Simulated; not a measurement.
# TaC (Fm-3m): energy less the reference against strain, fitted and tested on a withheld row

The database entry behind the starting cell differs from later determinations by our own check (0.1 to 0.3 % short, probably kX units), so it need not match the best structure at ambient conditions.

System: TaC (Fm-3m), 1 C and 1 Ta in the cell. From the study “TaC (Fm-3m): modes against biaxial strain in the (001) plane”.

Method: DFT LDA, scalar-relativistic, plane waves, PAW; PAW set soft_1. Settings shared by all rows: cutoff 420 eV, 16×16×16 k-mesh. Spin-orbit coupling is left out, which can matter for the heavy elements here. The runs are without spin polarisation, although the cell has an odd electron count. The PAW files were made for PBE; the program adapts parts of them to the functional of the run, but their partial waves stay those of PBE, an approximation that was not tested in this session. Only the zone centre was solved, so an instability at another wavevector cannot show here.

Stress is positive in compression; energies are extrapolated to zero smearing, and E0 is that at rest; the edges not held and the atoms are relaxed in each cell; all runs use 16×16×16 k points and Methfessel-Paxton smearing of 0.2 eV.

Results; the value marked ? is withheld:

| strain (%) | energy less the reference (meV/atom) |
| --- | --- |
| -4 | ? |
| -3 | 63.3 |
| -2 | 27.4 |
| -1 | 6.6 |
| 0 | 0.0 |
| 1 | 6.1 |
| 2 | 23.6 |
| 3 | 51.0 |
| 4 | 86.5 |

Q: What energy less the reference should the row at strain = -4 % hold? Fit a suitable law to the other rows.

**Law.** Counted from rest, the energy starts with the square of the strain, and a cubic term holds the first anharmonic part. In symbols, E = c2 x² + c3 x³, x in %, with energy less the reference in meV/atom.

**Fit.** Least squares on 7 rows gives c2 = 6.3451 and c3 = -0.23301.

| strain (%) | computed | fit | computed − fit |
| --- | --- | --- | --- |
| -3 | 63.3 | 63.40 | -0.10 |
| -2 | 27.4 | 27.24 | 0.16 |
| -1 | 6.6 | 6.58 | 0.02 |
| 1 | 6.1 | 6.11 | -0.01 |
| 2 | 23.6 | 23.52 | 0.08 |
| 3 | 51.0 | 50.81 | 0.19 |
| 4 | 86.5 | 86.61 | -0.11 |

The cubic term is negative, so stretching costs less than compression of the same size.

**Prediction.** At strain = -4 % the law predicts 116.43 meV/atom. The computed value is 115.1 meV/atom, 1.33 below the prediction. The row lies beyond the fitted rows, so this is an extrapolation. The miss is 12 times the rms residual of the fit, 0.11.

So the prediction fails: the law follows the fitted rows but not this one.

Measured cost of this study's runs, whether or not they are used above (LDA, TaC, 2 atoms, k-mesh 16×16×16, cutoff 420 eV), all on 4 threads of Intel Xeon at 2.70GHz, shared host:

| run | runs | wall time |
| --- | --- | --- |
| cell relaxation | 10 | 3.5 to 12 s each |
| DFPT phonons | 9 | 10 to 29 s each |

[Hosts, paths, dates, database ids (printed as entryN), source tags and the programs' standing remarks are cut or masked in the printed files.]
